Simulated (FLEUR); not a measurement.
# Calculated records

```xyz
8
Lattice="1.509 0.871 5.337 -3.018 1.742 10.674 -1.509 -0.871 10.674" Properties=species:S:1:pos:R:3 pbc="T T T" subject="NaFeO2: parallel and opposed starts" method="PBEsol with U = 5.4 eV, J = 0.9 eV on Fe d; all-electron FLAPW, Dirac cores, scalar-relativistic bands" program="FLEUR MaX-R8.1" settings_of_one_run="kmax 4.38 1/bohr, gmax 13.1 1/bohr, muffin tin radii Na: 2.8, Fe: 2.42, O: 1.37 bohr, lmax Na: [10, 8], Fe: [10, 8], O: [6, 4], hist occupations, smearing width 0.05 eV, mixer Anderson, mixing 0.05, max iterations 130, stop 0.0001 me/bohr³, collinear spin, 8×4×8 k-mesh, double counting FLL, mesh matched on, starting moments 0 0 4 -4 0 0 0 0 μB" cost="3 runs, 13 min in all on 4 MPI ranks of AMD EPYC 9R45, shared host (the runs of this entry)" notes="This is the lowest of 3 finished starts, no proof of the ground state." lowest_state_found="antiferromagnetic (initial antiferro q=(0,1/2,1/2) +-)" largest_site_spin_moment="4.23 μB" next_finished_state="antiferromagnetic, 2.60 meV a seeded atom higher"
Na    0.000    0.000    0.000
Na   -1.509    0.871    5.337
Fe    0.000    0.000    8.006
Fe   -1.509    0.871   13.343
O     0.000    0.000   12.251
O    -1.509    0.871   17.588
O     0.000    0.000    3.760
O    -1.509    0.871    9.097
```

[Logs and program files are shortened in this print: banners, set-up blocks, solver, clock and traceback lines can be left out without a mark of their own.]

[Logs are printed without paths, hosts, clocks, repeated set-up lines and the standing remarks that a program may print on its own settings, such as how far it seeks lower states.]

[Hosts, paths, dates, database ids (printed as entryN), source tags and the programs' standing remarks are cut or masked in the printed files.]

[Where a cell is said to come from a database of computed structures, the database is the Materials Project.]
